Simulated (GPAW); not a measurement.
Consider AgClO4 (I-42m).

```xyz
6
Lattice="-2.4880 2.4880 3.3730 2.4880 -2.4880 3.3730 2.4880 2.4880 -3.3730" Properties=species:S:1:pos:R:3 pbc="T T T"
Ag    0.0000    0.0000    3.3730
Cl    0.0000    0.0000    0.0000
O     1.6655   -1.6655    2.5237
O     1.6655    1.6655    4.2223
O    -1.6655    1.6655    2.5237
O     0.8225    0.8225    0.8493
```

Absorber: atom 2, with 4 O at 1.44 Å (tetrahedral, site symmetry -42m). Method: GPAW, LDA, full core hole (charged cell), 24-atom cell with 7.0 Å between holes, 3×3×3 k points, dipole transitions, Gaussian full width 0.9 eV up to 4 eV, rising linearly to 3.5 eV at 25 eV.

Question: Predict the near-edge structure at the Cl K edge.

Main maxima up to 24 eV above the zero (height): 1.1 eV (10.58), 11.4 eV (0.91) and 17.4 eV (0.86). A K edge sees empty p states on the absorber. The total-energy difference plus the lowest empty eigenvalue puts the zero at 2835.94 eV. One term is added: -17.80 eV, since the hole is spin-paired here and a spin-polarised one costs that much less in the free atom (computed apart). The photon energy is then 2818.14 eV. The functional and the charged cell's background leave an error in such absolute values: in the free atom LDA prices this hole 9.7 eV below PBE (computed apart), and PBE is itself good to a few eV.

The Cl K spectrum (energy from the lowest empty level; intensity scaled to a mean of 1 over the first 20 eV; polarised curves are means over the symmetry-equivalent atoms):

| E (eV) | isotropic | ε ⊥ c | ε ∥ c |
| --- | --- | --- | --- |
| -2.0 | 0.00 | 0.00 | 0.00 |
| -1.5 | 0.00 | 0.00 | 0.00 |
| -1.0 | 0.00 | 0.00 | 0.00 |
| -0.5 | 0.03 | 0.00 | 0.07 |
| 0.0 | 0.56 | 0.20 | 1.29 |
| 0.5 | 4.40 | 3.50 | 6.20 |
| 1.0 | 10.55 | 11.75 | 8.15 |
| 1.5 | 5.75 | 7.31 | 2.62 |
| 2.0 | 0.87 | 0.88 | 0.85 |
| 2.5 | 0.65 | 0.05 | 1.84 |
| 3.0 | 0.49 | 0.01 | 1.46 |
| 3.5 | 0.09 | 0.00 | 0.26 |
| 4.0 | 0.04 | 0.02 | 0.09 |
| 4.5 | 0.11 | 0.06 | 0.21 |
| 5.0 | 0.10 | 0.06 | 0.19 |
| 5.5 | 0.05 | 0.04 | 0.09 |
| 6.0 | 0.04 | 0.04 | 0.05 |
| 6.5 | 0.08 | 0.08 | 0.09 |
| 7.0 | 0.13 | 0.13 | 0.13 |
| 7.5 | 0.16 | 0.17 | 0.13 |
| 8.0 | 0.16 | 0.18 | 0.11 |
| 8.5 | 0.13 | 0.15 | 0.10 |
| 9.0 | 0.15 | 0.14 | 0.16 |
| 9.5 | 0.26 | 0.23 | 0.34 |
| 10.0 | 0.46 | 0.39 | 0.62 |
| 10.5 | 0.69 | 0.59 | 0.90 |
| 11.0 | 0.86 | 0.77 | 1.05 |
| 11.5 | 0.91 | 0.85 | 1.02 |
| 12.0 | 0.85 | 0.82 | 0.89 |
| 12.5 | 0.76 | 0.76 | 0.76 |
| 13.0 | 0.69 | 0.70 | 0.67 |
| 13.5 | 0.64 | 0.64 | 0.64 |
| 14.0 | 0.62 | 0.60 | 0.67 |
| 14.5 | 0.64 | 0.59 | 0.73 |
| 15.0 | 0.68 | 0.63 | 0.80 |
| 15.5 | 0.74 | 0.70 | 0.84 |
| 16.0 | 0.80 | 0.78 | 0.83 |
| 16.5 | 0.84 | 0.85 | 0.81 |
| 17.0 | 0.85 | 0.90 | 0.77 |
| 17.5 | 0.86 | 0.92 | 0.73 |
| 18.0 | 0.85 | 0.92 | 0.70 |
| 18.5 | 0.82 | 0.88 | 0.68 |
| 19.0 | 0.76 | 0.81 | 0.68 |
| 19.5 | 0.69 | 0.70 | 0.67 |
| 20.0 | 0.61 | 0.59 | 0.65 |
| 20.5 | 0.53 | 0.49 | 0.61 |
| 21.0 | 0.45 | 0.41 | 0.54 |
| 21.5 | 0.38 | 0.35 | 0.45 |
| 22.0 | 0.32 | 0.30 | 0.36 |
| 22.5 | 0.27 | 0.26 | 0.27 |
| 23.0 | 0.23 | 0.23 | 0.22 |
| 23.5 | 0.20 | 0.20 | 0.18 |
| 24.0 | 0.18 | 0.19 | 0.17 |
| 24.5 | 0.17 | 0.18 | 0.17 |
| 25.0 | 0.17 | 0.17 | 0.17 |
| 25.5 | 0.18 | 0.18 | 0.18 |
| 26.0 | 0.19 | 0.19 | 0.19 |
| 26.5 | 0.20 | 0.21 | 0.19 |
| 27.0 | 0.21 | 0.22 | 0.19 |
| 27.5 | 0.22 | 0.24 | 0.20 |
| 28.0 | 0.23 | 0.25 | 0.20 |
| 28.5 | 0.24 | 0.26 | 0.19 |
| 29.0 | 0.24 | 0.27 | 0.19 |
| 29.5 | 0.25 | 0.27 | 0.19 |
| 30.0 | 0.25 | 0.28 | 0.20 |
| 30.5 | 0.26 | 0.28 | 0.21 |
| 31.0 | 0.27 | 0.29 | 0.22 |
| 31.5 | 0.28 | 0.30 | 0.24 |
| 32.0 | 0.30 | 0.31 | 0.27 |

The mesh is coarse (0.34 Å⁻¹ between points), so small maxima may be mesh ripples. Lifetime broadening is put in by hand, and intensities beyond about 20 eV depend on it and on the partial waves; weight that the partial waves miss at high energy is lost. The structure is a published determination, not relaxed.

Measured cost of this study's runs, whether or not they are used above (GPAW, AgClO4, cutoff 500 eV), all on 4 MPI ranks of Arm Neoverse V2, shared host:

| run | level | atoms | k-mesh | spectrum's k-mesh | empty bands | core hole | wall time |
| --- | --- | --- | --- | --- | --- | --- | --- |
| SCF | LDA | 6 | 7×7×7 | – | – | – | 17 s |
| core-level spectrum | LDA | 6 | 7×7×7 | 5×5×5 | 53 | – | 32 s |
| SCF | LDA | 24 | 2×2×2 | – | – | – | 44 s |
| core-level spectrum | LDA | 24 | 2×2×2 | 3×3×3 | 201 | FCH | 3.7 min |
| core-level spectrum | LDA | 24 | 2×2×2 | 3×3×3 | 201 | XCH | 3.8 min |
| core-level spectrum | LDA | 24 | 2×2×2 | 3×3×3 | 201 | HCH | 3.7 min |
| SCF | LDA, spin-polarised | 24 | 2×2×2 | – | – | XCH | 97 s |
| SCF (altered settings) | LDA | 24 | 1×1×1 | – | – | – | 9.4 s |
| core-level spectrum (altered settings) | LDA | 24 | 1×1×1 | 3×3×3 | 201 | FCH | 3.1 min |

[Banner, clock and machine lines of the logs are left out without a mark of their own.]

[Logs are printed without paths, hosts, clocks, repeated set-up lines and the standing remarks that a program may print on its own settings, such as how far it seeks lower states.]

[Hosts, paths, dates, database ids (printed as entryN), source tags and the programs' standing remarks are cut or masked in the printed files.]

[Lists of maxima count a maximum above −3 eV only where it reaches 4 % of the highest in the window and stands out from its surroundings by 2 % of it (1.5 % where it reaches 55 %); shoulders and weaker maxima are passed over, and of the rest the first, up to two pre-edge ones and the few strongest are named.]
